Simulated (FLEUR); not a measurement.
# Does MnH2O2 carry moments in FLEUR?, part 2 of 2

Aim: find out whether MnH2O2 carries moments when they start parallel, and what they gain.

FLEUR MaX-R8.1; PBE; all-electron FLAPW, Dirac cores, scalar-relativistic bands.

So far. Step 2 (Start 1: ferro +): After 21 cycles the largest moment stands at 4.66 μB.

## Step 3: Start 2: no spin polarisation

A spinless run gives the zero against which the gain from the moments is read.

inp.xml reads:

```
<?xml version="1.0" encoding="UTF-8" standalone="no"?>
<fleurInput fleurInputVersion="0.39">
   <comment>
      MnH2O2
   </comment>
   <calculationSetup>
      <cutoffs Kmax="4.4" Gmax="13.2" GmaxXC="13.2" numbands="0"/>
      <scfLoop itmax="90" minDistance="0.00002" maxIterBroyd="15" imix="Anderson" alpha="0.05" precondParam="0.0" spinf="2.0" sdNocoIR="T"/>
      <coreElectrons ctail="T" frcor="F" kcrel="0" coretail_lmax="0"/>
      <xcFunctional name="pbe" relativisticCorrections="F"/>
      <magnetism jspins="1"/>
      <soc l_soc="F" theta="0.0" phi="0.0" spav="F"/>
      <expertModes spex="0" secvar="F"/>
      <geometryOptimization l_f="F" forcealpha="1.0" forcemix="BFGS" epsdisp="0.00001" epsforce="0.00001"/>
      <ldaU l_linMix="F" mixParam="0.05" spinf="1.0"/>
   </calculationSetup>
   <cell>
      <bzIntegration valenceElectrons="29.0" mode="hist" fermiSmearingEnergy="0.00293995">
         <kPointListSelection listName="default-1"/>
         <xi:include xmlns:xi="http://www.w3.org/2001/XInclude" href="kpts.xml"> </xi:include>
      </bzIntegration>
      <xi:include xmlns:xi="http://www.w3.org/2001/XInclude" href="sym.xml"> </xi:include>
      <bulkLattice scale="1.0">
         <bravaisMatrix>
            <row-1>    5.4245655187275954    -3.1342744821666297     0.0000000000000000</row-1>
            <row-2>    5.4245655187275954     3.1342744821666297     0.0000000000000000</row-2>
            <row-3>   -0.0163793689926504     0.0000000000000000     8.7427956648816458</row-3>
         </bravaisMatrix>
      </bulkLattice>
   </cell>
   <atomSpecies>
      <species name="Manganese (Mn)" element="Mn" atomicNumber="25">
         <mtSphere radius="2.8" gridPoints="925" logIncrement="0.013"/>
         <atomicCutoffs lmax="10" lnonsphr="8"/>
         <electronConfig flipSpins="F">
            <coreConfig>(1s1/2) (2s1/2) (2p1/2) (2p3/2)</coreConfig>
            <valenceConfig>(3s1/2) (3p1/2) (3p3/2) (4s1/2) (3d3/2) (3d5/2)</valenceConfig>
            <stateOccupation state="(3d3/2)" spinUp="1.000000" spinDown="1.000000"/>
            <stateOccupation state="(3d5/2)" spinUp="1.500000" spinDown="1.500000"/>
         </electronConfig>
         <energyParameters s="4" p="4" d="3" f="4"/>
         <lo type="SCLO" l="0" n="3" eDeriv="0"/>
         <lo type="SCLO" l="1" n="3" eDeriv="0"/>
      </species>
      <species name="Hydrogen (H)" element="H" atomicNumber="1">
         <mtSphere radius="0.77" gridPoints="255" logIncrement="0.031"/>
         <atomicCutoffs lmax="6" lnonsphr="4"/>
         <electronConfig flipSpins="F">
            <coreConfig></coreConfig>
            <valenceConfig>(1s1/2)</valenceConfig>
            <stateOccupation state="(1s1/2)" spinUp="0.500000" spinDown="0.500000"/>
         </electronConfig>
         <energyParameters s="1" p="2" d="3" f="4"/>
      </species>
      <species name="Oxygen (O)" element="O" atomicNumber="8">
         <mtSphere radius="1.01" gridPoints="335" logIncrement="0.03"/>
         <atomicCutoffs lmax="6" lnonsphr="4"/>
         <electronConfig flipSpins="F">
            <coreConfig>(1s1/2)</coreConfig>
            <valenceConfig>(2s1/2) (2p1/2) (2p3/2)</valenceConfig>
            <stateOccupation state="(2p1/2)" spinUp="0.666667" spinDown="0.666667"/>
            <stateOccupation state="(2p3/2)" spinUp="1.333333" spinDown="1.333333"/>
         </electronConfig>
         <energyParameters s="2" p="2" d="3" f="4"/>
      </species>
   </atomSpecies>
   <atomGroups>
      <atomGroup species="Manganese (Mn)">
         <relPos label="                   1">-.0871021800 -.0871021800 .0222572600</relPos>
         <force calculate="T" relaxXYZ="TTT"/>
      </atomGroup>
      <atomGroup species="Hydrogen (H)">
         <relPos label="                   2">-.4213143300 -.4213143300 .4629003400</relPos>
         <force calculate="T" relaxXYZ="TTT"/>
      </atomGroup>
      <atomGroup species="Hydrogen (H)">
         <relPos label="                   3">.2443374900 .2443374900 -.4188674600</relPos>
         <force calculate="T" relaxXYZ="TTT"/>
      </atomGroup>
      <atomGroup species="Oxygen (O)">
         <relPos label="                   4">-.4207412700 -.4207412700 .2538718900</relPos>
         <force calculate="T" relaxXYZ="TTT"/>
      </atomGroup>
      <atomGroup species="Oxygen (O)">
         <relPos label="                   5">.2454061000 .2454061000 -.2097660300</relPos>
         <force calculate="T" relaxXYZ="TTT"/>
      </atomGroup>
   </atomGroups>
   <output dos="F" band="F" slice="F">
      <bandDOS minEnergy="-.5*Htr" maxEnergy="0.5*Htr" sigma="0.015" storeEVData="T"/>
      <plotting iplot="0" polar="F">
         <plot TwoD="T" vec1="  1.0  0.0  0.0" vec2="  0.0  1.0  0.0" vec3="  0.0  0.0  1.0" zero="  0.0  0.0  0.0" file="plot"/>
      </plotting>
      <moessbauerParams electricFieldGradient="F" isomerShift="F" coreHyperfine="F" valenceHyperfine="F"/>
   </output>
</fleurInput>
```

crystal.txt reads:

```
MnH2O2
&input film=F cartesian=F /
2.87055645160  -1.65858662870  0.00000000000
2.87055645160  1.65858662870  0.00000000000
-0.00866758880  0.00000000000  4.62648822550
1.8897261246
1.0 1.0 1.0

5
25 0.91289782000  0.91289782000  0.02225726000
1 0.57868567000  0.57868567000  0.46290034000
1 0.24433749000  0.24433749000  0.58113254000
8 0.57925873000  0.57925873000  0.25387189000
8 0.24540610000  0.24540610000  0.79023397000

&kpt div1=8 div2=8 div3=8 gamma=T /
```

On the command line:

```console
$ OMP_NUM_THREADS=1 inpgen -f crystal.txt > inpgen.log  # inp.xml is then edited as shown
$ OMP_NUM_THREADS=1 mpirun -n 4 fleur_MPI > fleur.log
```

Log:

```text
[banner, memory and clock lines left out]
Welcome to FLEUR        (www.flapw.de)
      MaX-Release 8.1          (www.max-centre.eu)

 ========== k-point set info ==========
 Selected k-point list: default-1
 k-point list type: mesh
 0 x 0 x 0
 Number of k points: 152

 ------------Calculation Setup---------------------------
 Number of PE/node        :            4
 Number of OMP-threads    :            1
 k-points in parallel     :            4
 pe's per k-point         :            1
 No of k-point loops      :           38
 Eigenvalue solver        :       lapack
 Number of basis functions:          474
 Approximate size of matrices (H+S) per k-point:         0.007 GB
Nuclear radius smaller than smallest radial mesh point for atom type 2 -- skipping its core isomer shift
Nuclear radius smaller than smallest radial mesh point for atom type 3 -- skipping its core isomer shift
 Iteration:     1   Distance:      35.21425986 me/bohr^3
Nuclear radius smaller than smallest radial mesh point for atom type 2 -- skipping its core isomer shift
Nuclear radius smaller than smallest radial mesh point for atom type 3 -- skipping its core isomer shift
 Iteration:     2   Distance:      33.10530218 me/bohr^3
Nuclear radius smaller than smallest radial mesh point for atom type 2 -- skipping its core isomer shift
Nuclear radius smaller than smallest radial mesh point for atom type 3 -- skipping its core isomer shift
 Iteration:     3   Distance:      17.43095611 me/bohr^3
Nuclear radius smaller than smallest radial mesh point for atom type 2 -- skipping its core isomer shift
Nuclear radius smaller than smallest radial mesh point for atom type 3 -- skipping its core isomer shift
 Iteration:     4   Distance:      11.78823670 me/bohr^3
Nuclear radius smaller than smallest radial mesh point for atom type 2 -- skipping its core isomer shift
Nuclear radius smaller than smallest radial mesh point for atom type 3 -- skipping its core isomer shift
 Iteration:     5   Distance:       4.82681396 me/bohr^3
Nuclear radius smaller than smallest radial mesh point for atom type 2 -- skipping its core isomer shift
Nuclear radius smaller than smallest radial mesh point for atom type 3 -- skipping its core isomer shift
 Iteration:     6   Distance:       2.52955568 me/bohr^3
Nuclear radius smaller than smallest radial mesh point for atom type 2 -- skipping its core isomer shift
Nuclear radius smaller than smallest radial mesh point for atom type 3 -- skipping its core isomer shift
 Iteration:     7   Distance:       2.19763649 me/bohr^3
Nuclear radius smaller than smallest radial mesh point for atom type 2 -- skipping its core isomer shift
Nuclear radius smaller than smallest radial mesh point for atom type 3 -- skipping its core isomer shift
 Iteration:     8   Distance:       1.51054301 me/bohr^3
Nuclear radius smaller than smallest radial mesh point for atom type 2 -- skipping its core isomer shift
Nuclear radius smaller than smallest radial mesh point for atom type 3 -- skipping its core isomer shift
 Iteration:     9   Distance:       1.10597008 me/bohr^3
Nuclear radius smaller than smallest radial mesh point for atom type 2 -- skipping its core isomer shift
Nuclear radius smaller than smallest radial mesh point for atom type 3 -- skipping its core isomer shift
 Iteration:    10   Distance:       0.13291800 me/bohr^3
Nuclear radius smaller than smallest radial mesh point for atom type 2 -- skipping its core isomer shift
Nuclear radius smaller than smallest radial mesh point for atom type 3 -- skipping its core isomer shift
 Iteration:    11   Distance:       0.08188131 me/bohr^3
Nuclear radius smaller than smallest radial mesh point for atom type 2 -- skipping its core isomer shift
Nuclear radius smaller than smallest radial mesh point for atom type 3 -- skipping its core isomer shift
 Iteration:    12   Distance:       0.04897142 me/bohr^3
Nuclear radius smaller than smallest radial mesh point for atom type 2 -- skipping its core isomer shift
Nuclear radius smaller than smallest radial mesh point for atom type 3 -- skipping its core isomer shift
 Iteration:    13   Distance:       0.03415090 me/bohr^3
Nuclear radius smaller than smallest radial mesh point for atom type 2 -- skipping its core isomer shift
Nuclear radius smaller than smallest radial mesh point for atom type 3 -- skipping its core isomer shift
 Iteration:    14   Distance:       0.00583379 me/bohr^3
Nuclear radius smaller than smallest radial mesh point for atom type 2 -- skipping its core isomer shift
Nuclear radius smaller than smallest radial mesh point for atom type 3 -- skipping its core isomer shift
 Iteration:    15   Distance:       0.00498427 me/bohr^3
[... lines left out ...]
 Iteration:    16   Distance:       0.00426414 me/bohr^3
[... lines left out ...]
 Iteration:    17   Distance:       0.00206862 me/bohr^3
[... lines left out ...]
 Iteration:    18   Distance:       0.00082054 me/bohr^3
Nuclear radius smaller than smallest radial mesh point for atom type 2 -- skipping its core isomer shift
Nuclear radius smaller than smallest radial mesh point for atom type 3 -- skipping its core isomer shift
 Iteration:    19   Distance:       0.00022560 me/bohr^3
Nuclear radius smaller than smallest radial mesh point for atom type 2 -- skipping its core isomer shift
Nuclear radius smaller than smallest radial mesh point for atom type 3 -- skipping its core isomer shift
 Iteration:    20   Distance:       0.00010318 me/bohr^3
Nuclear radius smaller than smallest radial mesh point for atom type 2 -- skipping its core isomer shift
Nuclear radius smaller than smallest radial mesh point for atom type 3 -- skipping its core isomer shift
 Iteration:    21   Distance:       0.00008379 me/bohr^3
Nuclear radius smaller than smallest radial mesh point for atom type 2 -- skipping its core isomer shift
Nuclear radius smaller than smallest radial mesh point for atom type 3 -- skipping its core isomer shift
 Iteration:    22   Distance:       0.00001278 me/bohr^3

 ********************************************************************
 Run finished successfully
 Stop message:
   all done
 ********************************************************************

--- out.xml (last complete iteration) ---
<iteration numberForCurrentRun="   22" overallNumber="   22">
         [... left out ...]
         <bandgap value="0.0000758815" units="eV"/>
         <sumValenceSingleParticleEnergies value="26.8271946623" units="Htr"/>
         <FermiEnergy value="1.6994863319" units="Htr"/>
         <valenceDensity>
            <mtCharges spin="1">
               <mtCharge atomType="1" total="14.8334471" s="2.3801109" p="6.5397394" d="5.6224743" f="0.1788629"/>
               <mtCharge atomType="2" total="0.3289466" s="0.3002775" p="0.0244100" d="0.0036774" f="0.0005205"/>
               <mtCharge atomType="3" total="0.3287004" s="0.3000856" p="0.0243645" d="0.0036697" f="0.0005196"/>
               <mtCharge atomType="4" total="2.6806246" s="0.8654366" p="1.8124277" d="0.0024186" f="0.0002995"/>
               <mtCharge atomType="5" total="2.6803668" s="0.8654664" p="1.8121466" d="0.0024126" f="0.0002992"/>
            </mtCharges>
            <spinDependentCharge spin="1" total="29.0000000" interstitial="8.1479144" mtSpheres="20.8520856"/>
            <totalCharge value="29.0000000000"/>
         </valenceDensity>
         [... left out ...]
         <totalEnergy value="    -1309.9718051296" units="Htr">
            <sumOfEigenvalues value="     -688.3552183009">
               <coreElectrons value="-715.1824129631"/>
               <valenceElectrons value="26.8271946623"/>
            </sumOfEigenvalues>
            <densityCoulombPotentialIntegral value="-1920.5304302786"/>
            <densityEffectivePotentialIntegral value="-2010.9870890757"/>
            <chargeDenXCDenIntegral value="-69.8813226780"/>
            <FockExchangeEnergyValence value="0.0000000000"/>
            <FockExchangeEnergyCore value="0.0000000000"/>
         [... left out ...]
            <tkbTimesEntropy value="0.0056313099"/>
            <freeEnergy value="-1309.9774364395"/>
            <extrapolationTo0K value="-1309.9746207846"/>
         </totalEnergy>
         <densityConvergence units="me/bohr^3">
            <chargeDensity spin="1" distance="0.0000127785"/>
         </densityConvergence>
      </iteration>
```

Wall time 2 min (4 MPI ranks of Arm Neoverse V2, shared host); peak memory 0.38 GiB.

Read from the output:

| Quantity | Value |
| --- | --- |
| free energy | -35646.3020 eV |
| program's band gap on this mesh (in a metal only a level spacing) | 7.59e-5 eV |
| final state | non-magnetic (no spin polarisation) |

It lies 2262 meV a seeded atom over the first start.

## Step 4: A faulty input

An input with a fault is tried, to see how the program answers.

inp.xml reads:

```
<?xml version="1.0" encoding="UTF-8" standalone="no"?>
<fleurInput fleurInputVersion="0.39">
   <comment>
      MnH2O2
   </comment>
   <calculationSetup>
      <cutoffs Kmax="4.4" Gmax="13.2" GmaxXC="13.2" numbands="0"/>
      <scfLoop itmax="75" minDistance="0.00002" maxIterBroyd="15" imix="Anderson" alpha="0.05" precondParam="0.0" spinf="2.0" sdNocoIR="T"/>
      <coreElectrons ctail="T" frcor="F" kcrel="0" coretail_lmax="0"/>
      <xcFunctional name="pbe96" relativisticCorrections="F"/>
      <magnetism jspins="2"/>
      <soc l_soc="F" theta="0.0" phi="0.0" spav="F"/>
      <expertModes spex="0" secvar="F"/>
      <geometryOptimization l_f="F" forcealpha="1.0" forcemix="BFGS" epsdisp="0.00001" epsforce="0.00001"/>
      <ldaU l_linMix="F" mixParam="0.05" spinf="1.0"/>
   </calculationSetup>
   <cell>
      <bzIntegration valenceElectrons="29.0" mode="hist" fermiSmearingEnergy="0.00293995">
         <kPointListSelection listName="default-1"/>
         <xi:include xmlns:xi="http://www.w3.org/2001/XInclude" href="kpts.xml"> </xi:include>
      </bzIntegration>
      <xi:include xmlns:xi="http://www.w3.org/2001/XInclude" href="sym.xml"> </xi:include>
      <bulkLattice scale="1.0">
         <bravaisMatrix>
            <row-1>    5.4245655187275954    -3.1342744821666297     0.0000000000000000</row-1>
            <row-2>    5.4245655187275954     3.1342744821666297     0.0000000000000000</row-2>
            <row-3>   -0.0163793689926504     0.0000000000000000     8.7427956648816458</row-3>
         </bravaisMatrix>
      </bulkLattice>
   </cell>
   <atomSpecies>
      <species name="Manganese 4.501" element="Mn" atomicNumber="25">
         <mtSphere radius="2.8" gridPoints="925" logIncrement="0.013"/>
         <atomicCutoffs lmax="10" lnonsphr="8"/>
         <electronConfig flipSpins="F">
            <coreConfig>(1s1/2) (2s1/2) (2p1/2) (2p3/2)</coreConfig>
            <valenceConfig>(3s1/2) (3p1/2) (3p3/2) (4s1/2) (3d3/2) (3d5/2)</valenceConfig>
            <stateOccupation state="(3d3/2)" spinUp="1.7505" spinDown="0.2495"/>
            <stateOccupation state="(3d5/2)" spinUp="3.0" spinDown="0.0"/>
         </electronConfig>
         <energyParameters s="4" p="4" d="3" f="4"/>
         <lo type="SCLO" l="0" n="3" eDeriv="0"/>
         <lo type="SCLO" l="1" n="3" eDeriv="0"/>
      </species>
      <species name="Hydrogen (H)" element="H" atomicNumber="1">
         <mtSphere radius="0.77" gridPoints="255" logIncrement="0.031"/>
         <atomicCutoffs lmax="6" lnonsphr="4"/>
         <electronConfig flipSpins="F">
            <coreConfig></coreConfig>
            <valenceConfig>(1s1/2)</valenceConfig>
            <stateOccupation state="(1s1/2)" spinUp="0.500000" spinDown="0.500000"/>
         </electronConfig>
         <energyParameters s="1" p="2" d="3" f="4"/>
      </species>
      <species name="Oxygen (O)" element="O" atomicNumber="8">
         <mtSphere radius="1.01" gridPoints="335" logIncrement="0.03"/>
         <atomicCutoffs lmax="6" lnonsphr="4"/>
         <electronConfig flipSpins="F">
            <coreConfig>(1s1/2)</coreConfig>
            <valenceConfig>(2s1/2) (2p1/2) (2p3/2)</valenceConfig>
            <stateOccupation state="(2p1/2)" spinUp="0.666667" spinDown="0.666667"/>
            <stateOccupation state="(2p3/2)" spinUp="1.333333" spinDown="1.333333"/>
         </electronConfig>
         <energyParameters s="2" p="2" d="3" f="4"/>
      </species>
   </atomSpecies>
   <atomGroups>
      <atomGroup species="Manganese 4.501">
         <relPos label="                   1">-.0871021800 -.0871021800 .0222572600</relPos>
         <force calculate="T" relaxXYZ="TTT"/>
      </atomGroup>
      <atomGroup species="Hydrogen (H)">
         <relPos label="                   2">-.4213143300 -.4213143300 .4629003400</relPos>
         <force calculate="T" relaxXYZ="TTT"/>
      </atomGroup>
      <atomGroup species="Hydrogen (H)">
         <relPos label="                   3">.2443374900 .2443374900 -.4188674600</relPos>
         <force calculate="T" relaxXYZ="TTT"/>
      </atomGroup>
      <atomGroup species="Oxygen (O)">
         <relPos label="                   4">-.4207412700 -.4207412700 .2538718900</relPos>
         <force calculate="T" relaxXYZ="TTT"/>
      </atomGroup>
      <atomGroup species="Oxygen (O)">
         <relPos label="                   5">.2454061000 .2454061000 -.2097660300</relPos>
         <force calculate="T" relaxXYZ="TTT"/>
      </atomGroup>
   </atomGroups>
   <output dos="F" band="F" slice="F">
      <bandDOS minEnergy="-.5*Htr" maxEnergy="0.5*Htr" sigma="0.015" storeEVData="T"/>
      <plotting iplot="0" polar="F">
         <plot TwoD="T" vec1="  1.0  0.0  0.0" vec2="  0.0  1.0  0.0" vec3="  0.0  0.0  1.0" zero="  0.0  0.0  0.0" file="plot"/>
      </plotting>
      <moessbauerParams electricFieldGradient="F" isomerShift="F" coreHyperfine="F" valenceHyperfine="F"/>
   </output>
</fleurInput>
```

crystal.txt reads:

```
MnH2O2
&input film=F cartesian=F /
2.87055645160  -1.65858662870  0.00000000000
2.87055645160  1.65858662870  0.00000000000
-0.00866758880  0.00000000000  4.62648822550
1.8897261246
1.0 1.0 1.0

5
25 0.91289782000  0.91289782000  0.02225726000 : 4.501
1 0.57868567000  0.57868567000  0.46290034000
1 0.24433749000  0.24433749000  0.58113254000
8 0.57925873000  0.57925873000  0.25387189000
8 0.24540610000  0.24540610000  0.79023397000

&kpt div1=8 div2=8 div3=8 gamma=T /
```

Log:

```text
Welcome to FLEUR        (www.flapw.de)
      MaX-Release 8.1          (www.max-centre.eu)
inp.xml:10: Schemas validity error : Element 'xcFunctional', attribute 'name': [facet 'enumeration'] The value 'pbe96' is not an element of the set {'x-a', 'mjw', 'pz', 'bh', 'wign', 'hl', 'vwn', 'xal', 'l91', 'pw91', 'pbe', 'rpbe', 'Rpbe', 'wc', 'PBEs', 'pbe0', 'hse', 'vhse', 'lhse', 'hf', 'LibXC'}.
**************FLEUR-Error*****************
Error message: XML document cannot be validated against Schema.
Error occurred in subroutine: xml%ValidateDoc
Hint: If there are no details listed above this message use 'xmllint --xinclude --schema FleurInputSchema.xsd inp.xml'.
Error from PE:0/4
*****************************************

Memory (rank 0): 0.026 GB (peak 0.024 GB)
```

Wall time 2.5 s (4 MPI ranks); peak memory 0.1 GiB.

The program refused the input before any cycle.

The program's message: “XML document cannot be validated against Schema.”

The fault in the input: an unknown functional.

The functional must be one that the program lists.

## Step 5: The states side by side

Free energies are divided by the number of seeded atoms.

Orders:

```
               start    final state  typed order kept  energy over the lowest (meV a seeded atom)  largest sphere moment (μB)  net moment (μB a primitive cell)  mesh matched  CPU time (s)
             ferro +  ferromagnetic               yes                                           0                       4.664                                 5           yes         877.9
no spin polarisation   non-magnetic                 -                                        2262                           0                                 0           yes         478.9
```

## Step 6: Outcome

```
lower run                          : with moments
largest site spin moment           : 4.66 μB
energy gained by spin polarisation : 2262 meV a seeded atom
```

The crystal holds moments, up to 4.66 μB, and the spinless run lies 2262 meV a seeded atom higher. No antiferromagnetic order was tried, so the session says nothing on how the moments order.

[Logs and program files are shortened in this print: banners, set-up blocks, solver, clock and traceback lines can be left out without a mark of their own.]

[Logs are printed without paths, hosts, clocks, repeated set-up lines and the standing remarks that a program may print on its own settings, such as how far it seeks lower states.]

[Hosts, paths, dates, database ids (printed as entryN), source tags and the programs' standing remarks are cut or masked in the printed files.]

[Where a cell is said to come from a database of computed structures, the database is the Materials Project.]
